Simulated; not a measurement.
## One crystal, many levels of theory: LuVO4 (I4_1/a)

Wanted: a ladder of band gaps for LuVO4 (I4_1/a), from density functionals to G0W0.

Main program and level: unnamed code; density functionals, hybrids and G0W0, plane waves, PAW.

Report form: the programs' logs are mostly left out.

In doubt: where a d or f shell is part filled, a hybrid can land on a higher state (step 5), so the values of those runs are not to be relied on; one-shot GW on d or f shells is unsure (steps 6, 7, 8), so the values of those runs are not to be relied on; masses and optical values from hybrid runs of this build are listed as unsure (steps 7, 8), which bears on the screening that GW takes from such a start.

## Step 1: The structure

It takes space group I4_1/a (No. 88, tetragonal). Conventional cell: a = 4.938 Å, b = 4.938 Å, c = 10.878 Å, α = 90.00°, β = 90.00°, γ = 90.00°. Nearest to Lu lie 8 O at 2.28 to 2.32 Å. Nearest to V lie 4 O at 1.72 Å. O has 1 V at 1.72 Å and 2 Lu at 2.28 to 2.32 Å nearest. Farther neighbours and most contacts between anions are not listed.

The cell is the Materials Project's (PBE, PBE+U or r2SCAN) relaxed one; the ions were relaxed with r2SCAN. Spin-orbit coupling is left out unless a step names it.

The logs state that the PAW files were generated under PBE.

## Step 2: r2SCAN on the 6×6×6 mesh

Levels along a band path and on the mesh show where this functional puts the band edges.

This step: DFT, r2SCAN, plane waves, PAW; PAW set soft_1.

Input file input.yaml:

```yaml
crystal:
  lattice:
    - [-2.4692367723, 2.4692367723, 5.4391946445]
    - [2.4692367723, -2.4692367723, 5.4391946445]
    - [2.4692367723, 2.4692367723, -5.4391946445]
  atoms:
    - { symbol: Lu, position: [0.5, 0.5, 0.0] }
    - { symbol: Lu, position: [0.25, 0.75, 0.5] }
    - { symbol: V, position: [0.0, 0.0, 0.0] }
    - { symbol: V, position: [0.75, 0.25, 0.5] }
    - { symbol: O, position: [0.9293179326, 0.8262512803, 0.591803214] }
    - { symbol: O, position: [0.5762512803, 0.4844480663, 0.3969333477] }
    - { symbol: O, position: [0.0875147186, 0.1793179326, 0.6030666523] }
    - { symbol: O, position: [0.2344480663, 0.3375147186, 0.408196786] }
    - { symbol: O, position: [0.5155519337, 0.9124852814, 0.091803214] }
    - { symbol: O, position: [0.6624852814, 0.0706820674, 0.8969333477] }
    - { symbol: O, position: [0.1737487197, 0.7655519337, 0.1030666523] }
    - { symbol: O, position: [0.8206820674, 0.4237487197, 0.908196786] }
kpoints:
  mp_grid: { grid: [6, 6, 6] }
  band_path:
    path:
      - [[0.0, 0.0, 0.0], [0.0, 0.0, 0.5], [0.25, 0.25, 0.25], [0.0, 0.5, 0.0], [0.0, 0.0, 0.0], [0.5, 0.5, -0.5], [0.30152242, 0.69847758, -0.30152242]]
      - [[-0.30152242, 0.30152242, 0.30152242], [0.0, 0.0, 0.0]]
      - [[0.0, 0.0, 0.5], [-0.10304485, 0.10304485, 0.5]]
      - [[0.5, 0.5, -0.10304485], [0.5, 0.5, -0.5]]
    npoints: 10
hamiltonian:
  xc: r2scan
  pseudopotentials: { kind: paw, paw: { folder: soft_1 } }
scf:
  occupations: { method: fermi_dirac, width: 0.02 }
  n_extra_bands: 8
output:
  eigenvalues: true
  write_density: true
  write_potential: true
  elf: true
  volumetric_format: npy
```

Launch:

```console
dft run input.yaml --threads 4 --pin off --max-ram 138240MiB --backend cuda --events-out ev --progress --plain --runs-dir out --devices 1 --max-vram 26GiB
```

Wall time 16 s (1 × NVIDIA H100 80GB HBM3 (shared by 3 runs) with 4 threads of AMD EPYC 7R13 (Zen 3), shared host); peak memory 1.4 GiB.

Numbers from this step:

```yaml
filled_bands: 62
gap: 2.961 eV
valence_top_at: Γ
conduction_bottom_at: Γ
least_direct_gap: 2.961 eV
```

Over mesh and path the gap is 2.961 eV, direct, at k = Γ.

## Step 3: r2SCAN+SOC on the 6×6×6 mesh

This run has two-component orbitals with spin-orbit coupling.

This step: DFT, r2SCAN with spin-orbit coupling, plane waves, PAW; PAW set soft_1.

input.yaml, the sections that differ from step 2:

```yaml
kpoints:
  mp_grid: { grid: [6, 6, 6] }
  band_path:
    path:
      - [0.0, 0.0, 0.0]
      - [0.0, 0.0, 0.5]
      - [0.25, 0.25, 0.25]
      - [0.0, 0.5, 0.0]
      - [0.5, 0.5, -0.5]
      - [0.30152242, 0.69847758, -0.30152242]
      - [-0.30152242, 0.30152242, 0.30152242]
      - [-0.10304485, 0.10304485, 0.5]
    npoints: 1
hamiltonian:
  xc: r2scan
  pseudopotentials: { kind: paw_fr, paw: { folder: soft_1 } }
scf:
  occupations: { method: fixed }
  n_extra_bands: 16
magnetization:
  noncollinear: true
  spin_orbit: true
# crystal, output: as in step 2
```

Run time: 22 s. Hardware: 1 × NVIDIA H100 80GB HBM3 (shared by 3 runs) with 4 threads; peak memory 2 GiB; 27 s of CPU time.

This step gave:

* gap: 2.939 eV
* valence top at: Γ
* conduction bottom at: Γ
* least direct gap: 2.939 eV

Over mesh and listed points the gap is 2.939 eV, direct, at k = Γ. r2SCAN+SOC against r2SCAN: 2.939 − 2.961 = −0.022 eV, with the same mesh, set of files (read in its fully relativistic form for the spin-orbit run) and cutoff, and both edges at the same k points. The spin-orbit run sees mesh and listed points alone, so its gap is an upper bound: the coupling can move an edge off these points, and the change over the zone, its sign included where it is small, is not known.

## Step 4: HSE06 on the 4×4×4 mesh

HSE06 mixes in a quarter of exact exchange at short range.

This step: DFT, HSE06, plane waves, PAW; PAW set soft_1.

Changes to input.yaml since step 3:

```diff
@@ -19,3 +19,3 @@
 kpoints:
-  mp_grid: { grid: [6, 6, 6] }
+  mp_grid: { grid: [4, 4, 4] }
   band_path:
@@ -32,10 +32,7 @@
 hamiltonian:
-  xc: r2scan
-  pseudopotentials: { kind: paw_fr, paw: { folder: soft_1 } }
+  xc: hse06
+  pseudopotentials: { kind: paw, paw: { folder: soft_1 } }
 scf:
   occupations: { method: fixed }
-  n_extra_bands: 16
-magnetization:
-  noncollinear: true
-  spin_orbit: true
+  n_extra_bands: 8
 output:
```

Run time: 56 s. Hardware: 1 × NVIDIA H100 80GB HBM3 (shared by 3 runs) with 4 threads; peak memory 1.9 GiB; 97 s of CPU time.

This step gave:

```
gap                     : 4.197 eV
valence top at          : Γ
conduction bottom at    : Γ
least direct gap        : 4.197 eV
exact-exchange fraction : 0.25
```

Over mesh and listed points the gap is 4.197 eV, direct, at k = Γ. HSE06 against r2SCAN: 4.197 − 2.961 = +1.236 eV. The runs also differ in mesh (6×6×6 and 4×4×4) and plane-wave cutoff (500 eV and 420 eV), so how much of this comes from the functional alone is not known.

## Step 5: HSE06+SOC on the 4×4×4 mesh

This step: DFT, HSE06 with spin-orbit coupling, plane waves, PAW; PAW set soft_1.

Changes to input.yaml since step 4:

```diff
@@ -33,11 +33,10 @@
   xc: hse06
-  pseudopotentials: { kind: paw, paw: { folder: soft_1 } }
+  pseudopotentials: { kind: paw_fr, paw: { folder: soft_1 } }
 scf:
   occupations: { method: fixed }
-  n_extra_bands: 8
+  n_extra_bands: 16
+magnetization:
+  noncollinear: true
+  spin_orbit: true
 output:
   eigenvalues: true
-  write_density: true
-  write_potential: true
-  elf: true
-  volumetric_format: npy
```

Wall time 3.7 min (1 × NVIDIA H100 80GB HBM3 (shared by 3 runs) with 4 threads); peak memory 4.4 GiB; 11 min of CPU time.

Numbers from this step:

- gap: 4.190 eV
- valence top at: Γ
- conduction bottom at: Γ
- least direct gap: 4.190 eV
- exact-exchange fraction: 0.25

Over mesh and listed points the gap is 4.190 eV, direct, at k = Γ. HSE06+SOC against HSE06: 4.190 − 4.197 = −0.007 eV, with the same mesh, set of files (read in its fully relativistic form for the spin-orbit run) and cutoff, and both edges at the same k points. The spin-orbit run sees mesh and listed points alone, so its gap is an upper bound: the coupling can move an edge off these points, and the change over the zone, its sign included where it is small, is not known.

## Step 6: G0W0@r2SCAN, 4×4×4 mesh, 2231 empty bands, screening to 380 eV, hard PAW files

G0W0 replaces the xc potential by a self-energy built once from the orbitals of the start. Levels are corrected in the window of bands that the input names, at points of the mesh.

This step: G0W0 on r2SCAN, plane waves, PAW.

Changes to input.yaml since step 5:

```diff
@@ -20,23 +20,12 @@
   mp_grid: { grid: [4, 4, 4] }
-  band_path:
-    path:
-      - [0.0, 0.0, 0.0]
-      - [0.0, 0.0, 0.5]
-      - [0.25, 0.25, 0.25]
-      - [0.0, 0.5, 0.0]
-      - [0.5, 0.5, -0.5]
-      - [0.30152242, 0.69847758, -0.30152242]
-      - [-0.30152242, 0.30152242, 0.30152242]
-      - [-0.10304485, 0.10304485, 0.5]
-    npoints: 1
 hamiltonian:
-  xc: hse06
-  pseudopotentials: { kind: paw_fr, paw: { folder: soft_1 } }
+  xc: r2scan
+  pseudopotentials: { kind: paw, source: dft }
 scf:
   occupations: { method: fixed }
-  n_extra_bands: 16
-magnetization:
-  noncollinear: true
-  spin_orbit: true
-output:
-  eigenvalues: true
+gw:
+  n_empty_bands: 2231
+  ecut_chi: 380
+  qp_bands: [v4, c4]
+  qp_kpoints: band_edges
+  screening: { model: contour_deformation }
```

Elapsed: 9.5 min, on 1 × NVIDIA H100 80GB HBM3 (shared by 3 runs) with 4 threads; peak memory 19 GiB.

Numbers from this step:

```yaml
bands_summed: 2293
rpa_eps_infinity_on_this_mesh_eigenvalues: 4.289, 4.760, 4.760
plane_waves_in_the_screening_matrix: 2217
g0w0_gap_over_the_corrected_points: 4.484 eV
k_of_the_valence_top: 0, 0, 0
k_of_the_conduction_bottom: 0, 0, 0
starting_gap_on_the_mesh: 2.945 eV
z_at_the_valence_top: 0.7363
z_at_the_conduction_bottom: 0.7278
least_direct_g0w0_gap_over_the_corrected_points: 4.484 eV
```

Over all 14 irreducible mesh points the G0W0 gap is 4.484 eV, direct, at k = Γ. The r2SCAN gap of this run on the mesh is 2.945 eV. The two states that bound the G0W0 gap lie that far apart at the start, so the correction of the gap is 4.484 − 2.945 = +1.539 eV.

## Step 7: G0W0@HSE06, 4×4×4 mesh, 788 empty bands, screening to 190 eV, hard PAW files

This step: G0W0 on HSE06, plane waves, PAW.

Changes to input.yaml since step 6:

```diff
@@ -21,3 +21,3 @@
 hamiltonian:
-  xc: r2scan
+  xc: hse06
   pseudopotentials: { kind: paw, source: dft }
@@ -26,4 +26,4 @@
 gw:
-  n_empty_bands: 2231
-  ecut_chi: 380
+  n_empty_bands: 788
+  ecut_chi: 190.0
   qp_bands: [v4, c4]
```

The job ended after 6.1 min (1 × NVIDIA H100 80GB HBM3 (shared by 3 runs) with 4 threads; peak memory 5.9 GiB; 9.7 min of CPU time).

This step gave:

* bands summed: 850
* RPA ε∞ on this mesh (eigenvalues): 3.744, 4.081, 4.081
* plane waves in the screening matrix: 809
* G0W0 gap over the corrected points: 4.810 eV
* k of the valence top: 0, 0, 0
* k of the conduction bottom: 0, 0, 0
* starting gap on the mesh: 4.190 eV
* Z at the valence top: 0.7701
* Z at the conduction bottom: 0.7655
* least direct G0W0 gap over the corrected points: 4.810 eV

Over all 14 irreducible mesh points the G0W0 gap is 4.810 eV, direct, at k = Γ. The HSE06 gap of this run on the mesh is 4.190 eV. The two states that bound the G0W0 gap lie that far apart at the start, so the correction of the gap is 4.810 − 4.190 = +0.620 eV. G0W0@HSE06 against G0W0@r2SCAN with 850 bands (a further run, in the table below): 4.810 − 4.492 = +0.318 eV. The runs also differ in plane-wave cutoff (1050 eV and 930 eV), so how much of this comes from the start alone is not known. The program's warnings for this run: metallic iterate.

## Step 8: G0W0@PBE0, 4×4×4 mesh, 788 empty bands, screening to 190 eV, hard PAW files

This step: G0W0 on PBE0, plane waves, PAW.

Changes to input.yaml since step 7:

```diff
@@ -21,3 +21,3 @@
 hamiltonian:
-  xc: hse06
+  xc: pbe0
   pseudopotentials: { kind: paw, source: dft }
```

The job ended after 6.4 min (1 × NVIDIA H100 80GB HBM3 (shared by 3 runs) with 4 threads; peak memory 5.6 GiB; 10 min of CPU time).

Numbers from this step:

```yaml
bands_summed: 850
rpa_eps_infinity_on_this_mesh_eigenvalues: 3.556, 3.862, 3.862
plane_waves_in_the_screening_matrix: 809
g0w0_gap_over_the_corrected_points: 5.074 eV
k_of_the_valence_top: 0, 0, 0
k_of_the_conduction_bottom: 0, 0, 0
starting_gap_on_the_mesh: 4.961 eV
z_at_the_valence_top: 0.7830
z_at_the_conduction_bottom: 0.7786
least_direct_g0w0_gap_over_the_corrected_points: 5.074 eV
```

Over all 14 irreducible mesh points the G0W0 gap is 5.074 eV, direct, at k = Γ. The PBE0 gap of this run on the mesh is 4.961 eV. The two states that bound the G0W0 gap lie that far apart at the start, so the correction of the gap is 5.074 − 4.961 = +0.113 eV. G0W0@PBE0 against G0W0@HSE06 with 850 bands: 5.074 − 4.810 = +0.264 eV, with the same mesh, files and cutoffs, and both edges at the same k points. The program's warnings for this run: metallic iterate.

## Step 9: All levels together

Each gap is the least one over the points named; times are wall times on shared hosts, not benchmarks. A G0W0 time includes the run's own self-consistent start. Runs with listed points see these and the mesh alone, so an edge that moves elsewhere is missed. Rows marked * are further runs, not shown as steps, whose inputs differ from the G0W0 step on the same start in the columns given; solver thresholds can differ too.

| level | mesh | files, cutoff | bands summed, screening | points | gap (eV) | valence top | conduction bottom | least direct gap (eV) | time |
| --- | --- | --- | --- | --- | --- | --- | --- | --- | --- |
| r2SCAN | 6×6×6 | soft_1 PAW, 500 eV | - | mesh and path | 2.961 | Γ | Γ | 2.961 | 16 s |
| r2SCAN+SOC | 6×6×6 | soft_1 PAW, 500 eV | - | mesh and listed points | 2.939 | Γ | Γ | 2.939 | 22 s |
| HSE06 | 4×4×4 | soft_1 PAW, 420 eV | - | mesh and listed points | 4.197 | Γ | Γ | 4.197 | 56 s |
| HSE06+SOC | 4×4×4 | soft_1 PAW, 420 eV | - | mesh and listed points | 4.190 | Γ | Γ | 4.190 | 3.7 min |
| G0W0@r2SCAN* | 4×4×4 | hard PAW, 1050 eV | 409, 110 eV | all 14 irreducible mesh points | 4.529 | Γ | Γ | 4.529 | 1.8 min |
| G0W0@r2SCAN* | 4×4×4 | hard PAW, 1050 eV | 850, 190 eV | all 14 irreducible mesh points | 4.492 | Γ | Γ | 4.492 | 2.9 min |
| G0W0@r2SCAN* | 4×4×4 | hard PAW, 1050 eV | 1398, 270 eV | all 14 irreducible mesh points | 4.491 | Γ | Γ | 4.491 | 4.9 min |
| G0W0@r2SCAN | 4×4×4 | hard PAW, 1050 eV | 2293, 380 eV | all 14 irreducible mesh points | 4.484 | Γ | Γ | 4.484 | 9.5 min |
| G0W0@r2SCAN* | 6×6×6 | hard PAW, 1050 eV | 409, 110 eV | all 36 irreducible mesh points | 4.527 | Γ | Γ | 4.527 | 9.5 min |
| G0W0@HSE06 | 4×4×4 | hard PAW, 930 eV | 850, 190 eV | all 14 irreducible mesh points | 4.810 | Γ | Γ | 4.810 | 6.1 min |
| G0W0@PBE0 | 4×4×4 | hard PAW, 930 eV | 850, 190 eV | all 14 irreducible mesh points | 5.074 | Γ | Γ | 5.074 | 6.4 min |

## Step 10: Summary of results

| Item | Value |
| --- | --- |
| r2SCAN, over mesh and path | 2.961 eV |
| r2SCAN+SOC, over mesh and listed points | 2.939 eV |
| HSE06, over mesh and listed points | 4.197 eV |
| HSE06+SOC, over mesh and listed points | 4.190 eV |
| G0W0@r2SCAN (2293 bands, 4×4×4), over all 14 irreducible mesh points | 4.484 eV |
| G0W0@HSE06, over all 14 irreducible mesh points | 4.810 eV |
| G0W0@PBE0, over all 14 irreducible mesh points | 5.074 eV |
| known limits | finite bands, screening cutoff and k mesh; no spin-orbit coupling in G0W0; no spin polarisation |

The rows run from 2.939 eV (r2SCAN+SOC) to 5.074 eV (G0W0@PBE0). They differ in mesh, files, plane-wave cutoff, bands and screening cutoff of G0W0 and the points over which the gap was sought as well as in level, so only pairs that share these are like for like. r2SCAN+SOC against r2SCAN: 2.939 − 2.961 = −0.022 eV, with the same mesh, set of files (read in its fully relativistic form for the spin-orbit run) and cutoff, and both edges at the same k points. The spin-orbit run sees mesh and listed points alone, so its gap is an upper bound: the coupling can move an edge off these points, and the change over the zone, its sign included where it is small, is not known. HSE06+SOC against HSE06: 4.190 − 4.197 = −0.007 eV, with the same mesh, set of files (read in its fully relativistic form for the spin-orbit run) and cutoff, and both edges at the same k points. The spin-orbit run sees mesh and listed points alone, so its gap is an upper bound: the coupling can move an edge off these points, and the change over the zone, its sign included where it is small, is not known. G0W0@PBE0 against G0W0@HSE06 with 850 bands: 5.074 − 4.810 = +0.264 eV, with the same mesh, files and cutoffs, and both edges at the same k points. G0W0@r2SCAN (2293 bands, 4×4×4) moves the gap of its own start on the mesh by 4.484 − 2.945 = +1.539 eV, between the same two levels. Both edges that r2SCAN shows over mesh and path lie at k points where levels were corrected. Levels at other points were not corrected, so a lower G0W0 gap elsewhere in the zone is not ruled out. G0W0@HSE06 moves the gap of its own start on the mesh by 4.810 − 4.190 = +0.620 eV, between the same two levels. Both edges that HSE06 shows over mesh and listed points lie at k points where levels were corrected. Levels at other points were not corrected, so a lower G0W0 gap elsewhere in the zone is not ruled out. G0W0@PBE0 moves the gap of its own start on the mesh by 5.074 − 4.961 = +0.113 eV, between the same two levels. No PBE0 run over points off the mesh is shown, so for G0W0@PBE0 the gap over the whole zone is not known. What spin-orbit coupling does to the G0W0 levels was not computed, so no sum with the G0W0 gap is formed. For G0W0@r2SCAN: from 409 bands and 110 eV to 2293 bands and 380 eV the gap moves by 4.484 − 4.529 = −0.045 eV (rung by rung 4.529, 4.492, 4.491, 4.484 eV); bands and screening cutoff rise together, so their parts are not told apart. A line in one over the bands through the two highest rungs gives 4.484 + (4.484 − 4.491) × 1398 / (2293 − 1398) = 4.473 eV, and through the pair below 4.491 + (4.491 − 4.492) × 850 / (1398 − 850) = 4.489 eV. The two agree within 0.03 eV and the same two states bound the gap in each rung, so 4.473 eV is taken as an estimate of the limit on this mesh. The other G0W0 rows are shown at one basis each (850 bands), so their distance from the limit is not known here. With the 6×6×6 mesh in place of the 4×4×4 mesh and all else as in the G0W0@r2SCAN row with 409 bands, the gap differs by 4.527 − 4.529 = −0.002 eV, and that of the start by 2.945 − 2.945 = +0.000 eV. For G0W0@HSE06: the program's warnings for this run: metallic iterate. For G0W0@PBE0: the program's warnings for this run: metallic iterate. The G0W0 runs are scalar-relativistic. The runs have no spin polarisation, and the cell holds V; whether a magnetic state lies lower is not shown here. Where d states form a band edge, one-shot GW is known to depend on its start; the orbital character of the edges was not analysed here. The cell holds Lu; where the f levels lie against the gap was not analysed here. G0W0 is shown with one set of atomic data (hard PAW), so the error from the files is not known here.

[Paths, hosts, dates, memory and timing lines, banners, echoed tables and standing remarks are left out of the program output.]

[Logs are printed without paths, hosts, clocks, repeated set-up lines and the standing remarks that a program may print on its own settings, such as how far it seeks lower states.]

[Runs of the session that timed out or met a known fault of the program may be left out.]

[Cells called generated may have been cut or substituted from an entry of the Crystallography Open Database or the Materials Project.]

[Hosts, paths, dates, database ids (printed as entryN), source tags and the programs' standing remarks are cut or masked in the printed files.]

[Where an RPA ε∞ is given, it is that of the G0W0 mesh and is not shown converged in it. Names of k-points follow the symmetry that the program found, which can be lower than the space group named. Band edges on a path are those of the sampled points; other points can move an edge, and change direct to indirect where valleys lie close.]

[Hybrid gaps are those of their k-mesh and are not shown converged in it.]
